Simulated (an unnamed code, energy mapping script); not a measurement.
**Spin model of BaMn2As2 from collinear orders**

How strongly do the moments of BaMn2As2 couple under PBEsol? The plan is to run several orders and fit a Heisenberg model.

Calculated with the unnamed code; PBEsol, k-point spacing 0.4 1/Å; plane waves, collinear spin, no spin–orbit coupling.

In doubt: warnings of the run leave room for a lower electronic state (steps 2, 4, 5, 6), so energies may not be the lowest and differences between runs may mislead.

## Step 1: The starting structure

It takes space group I4/mmm (No. 139, tetragonal). The conventional cell has a = 4.264 Å, b = 4.264 Å, c = 13.381 Å, α = 90.00°, β = 90.00°, γ = 90.00°. Ba has 8 As at 3.54 Å nearest. Mn has 4 As at 2.61 Å nearest. Nearest to As lie 4 Mn at 2.61 Å and 4 Ba at 3.54 Å. Farther neighbours are not listed.

The cell comes from a database of computed structures, and need not be the one that the compound takes in experiment.

No correction acts on the open shell here, which makes this the cheap baseline. Settings are also changed on purpose: k-point spacing 0.4 1/Å.

## Step 2: Run 1 (parallel; cell A, 5 atoms)

The parallel order is the zero of energy for this cell and mesh.

input.yaml reads:

```yaml
crystal:
  lattice:
    - [0.0, -4.26367951, 0.0]
    - [4.26367951, 0.0, 0.0]
    - [-2.131839755, 2.131839755, 6.690485524]
  atoms:
    - { symbol: Ba, position: [0.0, 0.0, 0.0] }
    - { symbol: Mn, position: [0.75, 0.25, 0.5], spin: 3.5 }
    - { symbol: Mn, position: [0.25, 0.75, 0.5], spin: 3.5 }
    - { symbol: As, position: [0.63807672, 0.63807672, 0.27615344] }
    - { symbol: As, position: [0.36192328, 0.36192328, 0.72384656] }
magnetization:
  spin_polarized: true
kpoints:
  mp_grid: { grid: [4, 4, 4] }
hamiltonian:
  xc: pbesol
scf:
  occupations: { method: fermi_dirac, width: 0.1 }
output:
  eigenvalues: true
```

On the command line:

```console
dft run input.yaml --threads 4 --pin off --max-ram 8192MiB --backend cpu --events-out ev --progress --plain --runs-dir out
```

Numbers of over 12 decimals in the logs are rounded to 6 here.

Output:

```text
Engine: dft, aarch64-unknown-linux-gnu
Pseudopotentials: kind: paw
Pseudopotential: Ba, paw, valence charge 10, recommended cutoff 420 eV (normal), Ba.paw
Pseudopotential: Mn, paw, valence charge 15, recommended cutoff 420 eV (normal), Mn.paw
Pseudopotential: As, paw, valence charge 15, recommended cutoff 420 eV (normal), As.paw
Functional definition: PBEsol
  exchange = pbesol_x
  correlation = pbesol_c
Crystal: 5 atoms, lattice volume = 121.626 Å³
Basis set: ecut = 420 eV, 2383 PW (Γ)
Bands: 47, of which v1, the nominal top of the filled ones, is band 35 counted from 1 (34 counted from 0)
Symmetry: 16 space group operations
Space group: I4/mmm (ITA 139), of the structure as read, at distance tolerance 5.0e-5 Å
Magnetic group: BNS 139.531 (UNI 1191), of the structure as read, at distance tolerance 5.0e-5 Å
k-points: 13 of 64
Non-local potential: Ba, projectors of the file, l = 0: 3, l = 1: 2, l = 2: 2, l = 3: 2
Non-local potential: Mn, projectors of the file, l = 0: 3, l = 1: 2, l = 2: 3, l = 3: 1
Non-local potential: As, projectors of the file, l = 0: 2, l = 1: 2, l = 2: 3, l = 3: 1
PAW form: soft (Blöchl's): semilocal exchange-correlation on the pseudo side does not see the compensation charge
PAW frozen core: Ba, regenerated for the run's functional, and the local potential with it (the file was generated under x = pbe(κ = 0.804, μ = 0.219515), c = pbe(β = 0.066725))
PAW frozen core: Mn, regenerated for the run's functional, and the local potential with it (the file was generated under x = pbe(κ = 0.804, μ = 0.219515), c = pbe(β = 0.066725))
PAW frozen core: As, regenerated for the run's functional, and the local potential with it (the file was generated under x = pbe(κ = 0.804, μ = 0.219515), c = pbe(β = 0.066725))
PAW one-centre angular grid: Ba, 194 points (default); XC on 64 Gauss nodes
PAW one-centre angular grid: Mn, 590 points (default); XC on 64 Gauss nodes
PAW one-centre angular grid: As, 590 points (default); XC on 64 Gauss nodes
Initial density: superposition of atomic densities (chi_scale 0.1, normalization cell, long waves kept (reshape's long-wave potential 0.03 eV rms))
Starting moments: Σ|m| = 7 μB on 2 of 5 sites
Initial wavefunctions: pseudopotential atomic-orbital guess
Functional: x = pbesol(κ = 0.804, μ = 0.123457), c = pbesol(β = 0.046)
SCF iter   1: F=—  HF=-23228.129825 eV  |F-HF|=—  |Δ(HF+E_count)|=         —  Δρ=4.15e-2 (↑4.15e-2 ↓2.42e-2)  dr2=3.66e0  dr2_m=8.21e-1  M=7.803 μB ∫|m|=8.158 μB  β_m=0.30  ethr=3.10e-3  ⟨swp⟩=9.8  Hψ=5648  notcnv=0  defer=5
Mixer restart at iter 1: flushing history
preconditioner: auto → Kerker (q_TF=auto, 2.488 Å⁻¹)  [metal: Δε(μ)=0.022 eV  Ē_g=8.190 eV  σ=0.100 eV  W_gap=0.05  n_scr=32 (ndim 8)  ℏωp=19.0 eV  f_vac=0.000  D(μ)=4.78/eV (n_scr^D=32)]
spin=Collinear: Kerker preconditioning applied to the charge; magnetization (m = ρ↑ − ρ↓) channel mixes plain (no charge-response kernel on spin).
SCF iter   2: F=—  HF=-23228.131512 eV  |F-HF|=—  |Δ(HF+E_count)|=   1.69e-3  Δρ=2.63e-2 (↑2.63e-2 ↓1.69e-2)  dr2=1.94e0  dr2_m=3.17e-1  M=7.752 μB ∫|m|=8.117 μB  β_m=0.57  ethr=3.10e-3  ⟨swp⟩=3.0  Hψ=1751  notcnv=0  defer=26
SCF iter   3: F=—  HF=-23228.172755 eV  |F-HF|=—  |Δ(HF+E_count)|=   4.12e-2  Δρ=5.60e-3 (↑5.60e-3 ↓5.32e-3)  dr2=2.03e-1  dr2_m=2.38e-3  M=7.717 μB ∫|m|=8.107 μB  β_m=0.60  ethr=2.77e-3  ⟨swp⟩=3.8  Hψ=2032  notcnv=0  defer=27
SCF iter   4: F=—  HF=-23228.165801 eV  |F-HF|=—  |Δ(HF+E_count)|=         —  Δρ=4.02e-3 (↑4.02e-3 ↓3.13e-3)  dr2=3.15e-2  dr2_m=8.35e-3  M=7.675 μB ∫|m|=8.081 μB  β_m=0.60  ethr=2.89e-4  ⟨swp⟩=3.3  Hψ=2384  notcnv=0  defer=33
Mixer restart at iter 4: flushing history
SCF iter   5: F=—  HF=-23228.162567 eV  |F-HF|=—  |Δ(HF+E_count)|=   3.23e-3  Δρ=1.63e-3 (↑1.22e-3 ↓1.63e-3)  dr2=1.44e-2  dr2_m=3.88e-4  M=7.709 μB ∫|m|=8.106 μB  β_m=0.76  ethr=4.50e-5  ⟨swp⟩=2.0  Hψ=1975  notcnv=0  defer=33
SCF iter   6: F=—  HF=-23228.164206 eV  |F-HF|=—  |Δ(HF+E_count)|=   1.64e-3  Δρ=1.59e-3 (↑1.59e-3 ↓1.07e-3)  dr2=6.77e-3  dr2_m=1.21e-4  M=7.734 μB ∫|m|=8.127 μB  β_m=0.69  ethr=2.05e-5  ⟨swp⟩=2.2  Hψ=1893  notcnv=0  defer=32
SCF iter   7: F=—  HF=-23228.165059 eV  |F-HF|=—  |Δ(HF+E_count)|=   8.53e-4  Δρ=7.22e-4 (↑6.62e-4 ↓7.22e-4)  dr2=1.07e-3  dr2_m=3.97e-4  M=7.761 μB ∫|m|=8.151 μB  β_m=0.85  ethr=9.68e-6  ⟨swp⟩=2.0  Hψ=2284  notcnv=0  defer=32
SCF iter   8: F=—  HF=-23228.165058 eV  |F-HF|=—  |Δ(HF+E_count)|=   6.12e-7  Δρ=2.54e-4 (↑1.55e-4 ↓2.54e-4)  dr2=1.98e-4  dr2_m=4.61e-6  M=7.771 μB ∫|m|=8.161 μB  β_m=0.92  ethr=1.52e-6  ⟨swp⟩=2.0  Hψ=1742  notcnv=0  defer=32
SCF iter   9: F=—  HF=-23228.165106 eV  |F-HF|=—  |Δ(HF+E_count)|=   4.73e-5  Δρ=7.66e-5 (↑3.82e-5 ↓7.66e-5)  dr2=9.28e-6  dr2_m=2.61e-6  M=7.768 μB ∫|m|=8.158 μB  β_m=0.96  ethr=2.83e-7  ⟨swp⟩=2.2  Hψ=1949  notcnv=0  defer=32
SCF iter  10: F=—  HF=-23228.165113 eV  |F-HF|=—  |Δ(HF+E_count)|=   7.40e-6  Δρ=1.59e-5 (↑9.70e-6 ↓1.59e-5)  dr2=5.74e-7  dr2_m=8.62e-8  M=7.766 μB ∫|m|=8.157 μB  β_m=0.84  ethr=1.33e-8  ⟨swp⟩=2.0  Hψ=2043  notcnv=0  defer=32
SCF iter  11: F=—  HF=-23228.165113 eV  |F-HF|=—  |Δ(HF+E_count)|=   3.05e-7  Δρ=6.31e-6 (↑4.10e-6 ↓6.31e-6)  dr2=1.79e-7  dr2_m=6.96e-9  M=7.766 μB ∫|m|=8.157 μB  β_m=0.84  ethr=8.21e-10  ⟨swp⟩=2.0  Hψ=2046  notcnv=0  defer=32
SCF iter  12: F=—  HF=-23228.165113 eV  |F-HF|=—  |Δ(HF+E_count)|=   3.05e-8  Δρ=2.86e-6 (↑2.86e-6 ↓1.50e-6)  dr2=2.00e-8  dr2_m=2.07e-9  M=7.766 μB ∫|m|=8.157 μB  β_m=0.92  ethr=2.55e-10  ⟨swp⟩=2.0  Hψ=1991  notcnv=0  defer=32
SCF iter  13: F=-23228.165113 eV  HF=-23228.165113 eV  |F-HF|=2.76e-10  |Δ(HF+E_count)|=   3.41e-9  Δρ=3.46e-7 (↑3.46e-7 ↓3.41e-7)  dr2=8.94e-10  dr2_m=3.51e-11  M=7.766 μB ∫|m|=8.157 μB  ethr=2.86e-11  ⟨swp⟩=9.5  Hψ=4516  notcnv=0
SCF 1 converged in 13 iterations: F = -23228.165113 eV  dr2 = 8.94e-10
  greatest PAW one-centre occupation: 1.002 electrons in one spin orbital (limit 2), on the Mn atom at site 2 (counted from 0), in its partial waves of l = 1
WARN: an SCF from antiferromagnetic starting moments (0.00, -3.68, 3.68, 0.00, 0.00 Bohr magnetons, atom by atom) was not made, by what the run has read of turns of its moments that order reads lower: the deck asks for what bars it, or types moments that do (magnetization.spin_polarized, in the input reference, names some of the keys), or the run goes by scf.lower_state_search: light, the default, which as a rule tries one only behind a close that has lost an order of both signs, or on which an open d or half-filled 4f shell of a PAW file has lost a moment that was set nearer to Hund's than to what is left; [rest of the remark cut]
SCF converged after 13 iterations
Magnetization: 7.7662 μB (38.8831 up, 31.1169 down)
Absolute magnetization: 8.1587 μB (∫|ρ↑−ρ↓|, with the PAW one-centre terms)
Spin contamination: 0.2450 ħ² per cell (⟨S²⟩ above its minimum at these occupations)
Per-site moments (μB) at R_I (Å): [(0.047859, 1.458589), (3.598062, 1.074693), (3.598062, 1.074693), (-0.065293, 1.074693), (-0.065293, 1.074693)]
Free energy (F): -23228.165113 eV
Harris-Foulkes:  -23228.165113 eV  (|F-HF|=2.76e-10)
Internal energy: -23228.029464 eV  (E = F + TS)
E sigma→0 (E₀):  -23228.097288 eV
Entropy (-TS):   -0.135649 eV (-27.130 meV/atom)
Fermi energy:    10.123576 eV
--- Per-component energies (eV) ---
  E_band       = -1117.119998
  E_kinetic    = 974.695327
  E_local      = -10061.779177  (includes V_loc(G=0)·N_el)
  E_nonlocal   = -777.431062
  E_hartree    = 4755.359563
  E_xc         = -544.644996
  E_vxc        = -577.271342  (∫ρ·V_xc dr)
  E_paw        = -11277.376498  (= ΣΔE_a)
  E_vpaw       = -186.051857  (= ΣTr[D̂ρ^β])
  E_aug_tail   = -0.000008  (compensation charges beyond the density's cutoff)
  E_ewald      = -6299.276204
  E_core_change = 2.423591  (= ΣΔE_core)
  E_smearing   = -0.135649  (= −TS)
  E_closure    = -0.000000  (closes the sum)
  Σ components = -23228.165113   (vs F -23228.165113, Δ=0.00e0)
--- Band table (eV; the first three rows and the last of 26) ---
  k-point 0 ↑: bands = [... 31 lower, 7.7930, 7.8265, 8.4536, 8.7816, 8.7816, 9.0256, 10.5165, 11.0849, ... 8 higher]
  k-point 1 ↑: bands = [... 31 lower, 7.7516, 8.0111, 8.4539, 8.8662, 8.8662, 9.0256, 10.1150, 10.6316, ... 8 higher]
  k-point 2 ↑: bands = [... 31 lower, 7.7126, 8.4541, 8.6191, 8.8707, 8.9576, 8.9576, 9.0256, 10.7449, ... 8 higher]
  k-point 12 ↓: bands = [... 31 lower, 9.9371, 10.2326, 10.2326, 11.2897, 11.2897, 11.5307, 11.5313, 12.5018, ... 8 higher]
```

Wall time 3.4 s (4 threads of Arm Neoverse V2, shared host); peak memory 0.55 GiB; 12 s of CPU time.

The column dr2 measures how far the density is from self-consistency, as an energy; F and HF (Harris–Foulkes) agree once it is small.

The run ends ferromagnetic.

## Step 3: Order 2: compensated +−, cell A of 5 atoms

This order reverses 4 of the 4 neighbours at 3.02 Å, 0 of the 4 neighbours at 4.26 Å and 0 of the 4 neighbours at 6.03 Å, counted for an average magnetic atom.

Changes to input.yaml since step 2:

```diff
@@ -8,3 +8,3 @@
     - { symbol: Mn, position: [0.75, 0.25, 0.5], spin: 3.5 }
-    - { symbol: Mn, position: [0.25, 0.75, 0.5], spin: 3.5 }
+    - { symbol: Mn, position: [0.25, 0.75, 0.5], spin: -3.5 }
     - { symbol: As, position: [0.63807672, 0.63807672, 0.27615344] }
```

Output:

```text
[...]
Crystal: 5 atoms, lattice volume = 121.626 Å³
Basis set: ecut = 420 eV, 2383 PW (Γ)
Bands: 47, of which v1, the nominal top of the filled ones, is band 35 counted from 1 (34 counted from 0)
Symmetry: 8 space group operations
[...]
k-points: 13 of 64 (time reversal used)
[...]
Starting moments: Σ|m| = 7 μB on 2 of 5 sites
Starting magnetic order: antiferromagnet; an inversion exchanges its spin sublattices: spin-degenerate at every k-point
[...]
SCF iter   1: F=—  HF=-23228.564167 eV  |F-HF|=—  |Δ(HF+E_count)|=         —  Δρ=3.20e-2 (↑3.20e-2 ↓3.20e-2)  dr2=2.82e0  dr2_m=7.43e-1  M=-0.000 μB ∫|m|=8.055 μB  β_m=0.30  ethr=3.10e-3  ⟨swp⟩=9.5  Hψ=5629  notcnv=0  defer=16
[...]
SCF iter  13: F=-23228.807396 eV  HF=-23228.807396 eV  |F-HF|=2.26e-9  |Δ(HF+E_count)|=   6.94e-9  Δρ=5.60e-7 (↑3.95e-7 ↓5.60e-7)  dr2=1.73e-9  dr2_m=4.23e-11  M=-0.000 μB ∫|m|=8.184 μB  ethr=1.33e-10  ⟨swp⟩=10.4  Hψ=4470  notcnv=0
SCF 1 converged in 13 iterations: F = -23228.807396 eV  dr2 = 1.73e-9
[...]
SCF converged after 13 iterations
Magnetization: -0.0000 μB (35.0000 up, 35.0000 down)
Absolute magnetization: 8.1890 μB (∫|ρ↑−ρ↓|, with the PAW one-centre terms)
[...]
Per-site moments (μB) at R_I (Å): [(4.305973884560467e-8, 1.458589), (3.663041, 1.074693), (-3.663042, 1.074693), (3.622451231943439e-7, 1.074693), (3.6224512259248583e-7, 1.074693)]
Free energy (F): -23228.807396 eV
[...]
Internal energy: -23228.782166 eV  (E = F + TS)
E sigma→0 (E₀):  -23228.794781 eV
Entropy (-TS):   -0.025230 eV (-5.046 meV/atom)
Fermi energy:    10.166857 eV
[...]
--- Band table (eV; the first three rows and the last of 26) ---
  k-point 0 ↑: bands = [... 31 lower, 8.0140, 9.8288, 9.8288, 10.0809, 10.6344, 10.6969, 11.4200, 11.5861, ... 8 higher]
  k-point 1 ↑: bands = [... 31 lower, 8.0630, 9.5637, 9.8457, 9.8457, 10.2883, 10.9974, 11.4152, 11.4218, ... 8 higher]
  k-point 2 ↑: bands = [... 31 lower, 8.2309, 8.8049, 9.8657, 9.8657, 10.3814, 10.4356, 11.4238, 11.7347, ... 8 higher]
  k-point 12 ↓: bands = [... 31 lower, 7.7688, 8.1886, 8.4797, 8.6045, 10.5936, 10.6744, 11.1682, 11.4508, ... 8 higher]
```

Wall time 4.7 s (4 threads); peak memory 0.49 GiB.

The run ends antiferromagnetic, 348.75 meV a magnetic atom below the parallel order of its cell (energies taken at zero occupation width, not the printed F).

## Step 4: Parallel start in cell B (10 atoms)

A new cell needs its own zero of energy.

input.yaml reads:

```yaml
crystal:
  lattice:
    - [4.26367951, 0.0, 0.0]
    - [-2.131839755, 2.131839755, 6.690485524]
    - [0.0, -8.52735902, 0.0]
  atoms:
    - { symbol: Ba, position: [0.0, 0.0, 0.5] }
    - { symbol: Ba, position: [0.0, 0.0, 0.0] }
    - { symbol: Mn, position: [0.25, 0.5, 0.375], spin: 3.5 }
    - { symbol: Mn, position: [0.25, 0.5, 0.875], spin: 3.5 }
    - { symbol: Mn, position: [0.75, 0.5, 0.625], spin: 3.5 }
    - { symbol: Mn, position: [0.75, 0.5, 0.125], spin: 3.5 }
    - { symbol: As, position: [0.63807672, 0.27615344, 0.81903836] }
    - { symbol: As, position: [0.63807672, 0.27615344, 0.31903836] }
    - { symbol: As, position: [0.36192328, 0.72384656, 0.68096164] }
    - { symbol: As, position: [0.36192328, 0.72384656, 0.18096164] }
magnetization:
  spin_polarized: true
kpoints:
  mp_grid: { grid: [4, 4, 2] }
hamiltonian:
  xc: pbesol
scf:
  occupations: { method: fermi_dirac, width: 0.1 }
output:
  eigenvalues: true
```

Output:

```text
[...]
Crystal: 10 atoms, lattice volume = 243.252 Å³
Basis set: ecut = 420 eV, 4767 PW (Γ)
Bands: 93, of which v1, the nominal top of the filled ones, is band 70 counted from 1 (69 counted from 0)
Symmetry: 8 space group operations
[...]
k-points: 14 of 32
[...]
Starting moments: Σ|m| = 14 μB on 4 of 10 sites
[...]
k-point 0 ↑: bands = [... 66 lower, 7.7992, 7.8264, 7.9916, 8.4536, 8.7816, 8.7816, 9.0256, 9.8357, ... 19 higher]
  k-point 1 ↑: bands = [... 66 lower, 8.1472, 8.1472, 8.2217, 8.2217, 8.2967, 8.2967, 9.4593, 9.4593, ... 19 higher]
  k-point 2 ↑: bands = [... 66 lower, 7.7783, 8.0111, 8.0461, 8.4538, 8.8662, 8.8662, 9.0256, 9.3234, ... 19 higher]
  k-point 13 ↓: bands = [... 66 lower, 10.6544, 10.6544, 11.2695, 11.2695, 11.3265, 11.3265, 11.5185, 11.5185, ... 19 higher]
[key lines of the parts left out:]
SCF converged after 13 iterations
Magnetization: 15.5323 μB (77.7661 up, 62.2339 down)
Free energy (F): -46456.330225 eV
Fermi energy:    10.123560 eV
```

Run time: 14 s. Hardware: 4 threads; peak memory 1.1 GiB; 53 s of CPU time.

The run ends ferromagnetic. For each magnetic atom its energy differs from the parallel run of the first cell by 0.00 meV, an error that one common reference would have brought in.

## Step 5: Compensated +−+− start in cell B (10 atoms)

This order reverses 2 of the 4 neighbours at 3.02 Å, 2 of the 4 neighbours at 4.26 Å and 4 of the 4 neighbours at 6.03 Å, counted for an average magnetic atom.

Changes to input.yaml since step 4:

```diff
@@ -9,5 +9,5 @@
     - { symbol: Mn, position: [0.25, 0.5, 0.375], spin: 3.5 }
-    - { symbol: Mn, position: [0.25, 0.5, 0.875], spin: 3.5 }
+    - { symbol: Mn, position: [0.25, 0.5, 0.875], spin: -3.5 }
     - { symbol: Mn, position: [0.75, 0.5, 0.625], spin: 3.5 }
-    - { symbol: Mn, position: [0.75, 0.5, 0.125], spin: 3.5 }
+    - { symbol: Mn, position: [0.75, 0.5, 0.125], spin: -3.5 }
     - { symbol: As, position: [0.63807672, 0.27615344, 0.81903836] }
```

Output:

```text
[...]
Crystal: 10 atoms, lattice volume = 243.252 Å³
Basis set: ecut = 420 eV, 4767 PW (Γ)
Bands: 93, of which v1, the nominal top of the filled ones, is band 70 counted from 1 (69 counted from 0)
Symmetry: 4 space group operations
[...]
k-points: 14 of 32
[...]
Starting moments: Σ|m| = 14 μB on 4 of 10 sites
[...]
k-point 0 ↑: bands = [... 66 lower, 9.2328, 9.3965, 10.2970, 10.4524, 10.5252, 10.6589, 10.8964, 11.0141, ... 19 higher]
  k-point 1 ↑: bands = [... 66 lower, 9.2537, 9.2590, 10.2083, 10.2375, 10.5637, 10.8499, 11.0512, 11.0819, ... 19 higher]
  k-point 2 ↑: bands = [... 66 lower, 9.2498, 9.3151, 9.8127, 10.2738, 10.3996, 10.6251, 10.8225, 11.1436, ... 19 higher]
  k-point 13 ↓: bands = [... 66 lower, 8.7201, 8.9014, 9.1024, 9.7458, 10.2990, 10.3344, 10.8690, 10.9095, ... 19 higher]
[key lines of the parts left out:]
SCF converged after 12 iterations
Magnetization: 0.0000 μB (70.0000 up, 70.0000 down)
Free energy (F): -46457.032682 eV
Fermi energy:    10.167859 eV
```

Elapsed: 9.2 s, on 4 threads; peak memory 1.1 GiB; 35 s of CPU time.

The run ends antiferromagnetic, 186.59 meV a magnetic atom below the parallel order of its cell (energies taken at zero occupation width, not the printed F).

## Step 6: Run 5 (parallel; cell C, 10 atoms)

A new cell needs its own zero of energy.

This run holds the same structure in another cell (a 4.264 → 6.030 Å, b 7.338 → 6.030 Å, c 8.527 → 7.338 Å, α 106.9 → 90.0°, β 90.0 → 114.3°, γ 106.9 → 90.0°).

input.yaml reads:

```yaml
crystal:
  lattice:
    - [-4.26367951, 4.26367951, 0.0]
    - [4.26367951, 4.26367951, 0.0]
    - [2.131839755, -2.131839755, -6.690485524]
  atoms:
    - { symbol: Ba, position: [0.0, 0.0, 0.0] }
    - { symbol: Ba, position: [0.5, 0.5, 0.0] }
    - { symbol: Mn, position: [0.0, 0.25, 0.5], spin: 3.5 }
    - { symbol: Mn, position: [0.5, 0.75, 0.5], spin: 3.5 }
    - { symbol: Mn, position: [0.5, 0.25, 0.5], spin: 3.5 }
    - { symbol: Mn, position: [0.0, 0.75, 0.5], spin: 3.5 }
    - { symbol: As, position: [0.36192328, 0.0, 0.72384656] }
    - { symbol: As, position: [0.86192328, 0.5, 0.72384656] }
    - { symbol: As, position: [0.63807672, 0.0, 0.27615344] }
    - { symbol: As, position: [0.13807672, 0.5, 0.27615344] }
magnetization:
  spin_polarized: true
kpoints:
  mp_grid: { grid: [3, 3, 3] }
hamiltonian:
  xc: pbesol
scf:
  occupations: { method: fermi_dirac, width: 0.1 }
output:
  eigenvalues: true
```

Output:

```text
[...]
Crystal: 10 atoms, lattice volume = 243.252 Å³
Basis set: ecut = 420 eV, 4769 PW (Γ)
Bands: 93, of which v1, the nominal top of the filled ones, is band 70 counted from 1 (69 counted from 0)
Symmetry: 16 space group operations
[...]
k-points: 8 of 27
[...]
Starting moments: Σ|m| = 14 μB on 4 of 10 sites
[...]
k-point 0 ↑: bands = [... 66 lower, 8.0964, 8.0973, 8.1843, 8.4006, 8.5191, 8.5353, 8.7464, 8.7466, ... 19 higher]
  k-point 1 ↑: bands = [... 66 lower, 8.0969, 8.1487, 8.2546, 8.4010, 8.4197, 8.4657, 8.8768, 8.8770, ... 19 higher]
  k-point 2 ↑: bands = [... 66 lower, 7.8047, 7.9760, 8.0633, 8.1514, 8.2215, 8.4138, 9.0964, 9.1764, ... 19 higher]
  k-point 7 ↓: bands = [... 66 lower, 10.9012, 11.1671, 11.1739, 11.1783, 11.1978, 11.4005, 11.4280, 11.7686, ... 19 higher]
[key lines of the parts left out:]
SCF converged after 14 iterations
Magnetization: 15.8870 μB (77.9435 up, 62.0565 down)
Free energy (F): -46456.257775 eV
Fermi energy:    10.111524 eV
```

Wall time 8.3 s (4 threads); peak memory 0.96 GiB; 31 s of CPU time.

The run ends ferromagnetic. For each magnetic atom its energy differs from the parallel run of the first cell by 22.65 meV, an error that one common reference would have brought in.

[end of part 1 of 2]

[Logs and program files are shortened in this print: banners, set-up blocks, solver, clock and traceback lines can be left out without a mark of their own.]

[Logs are printed without paths, hosts, clocks, repeated set-up lines and the standing remarks that a program may print on its own settings, such as how far it seeks lower states.]

[Hosts, paths, dates, database ids (printed as entryN), source tags and the programs' standing remarks are cut or masked in the printed files.]

[Where a cell is said to come from a database of computed structures, the database is the Materials Project.]
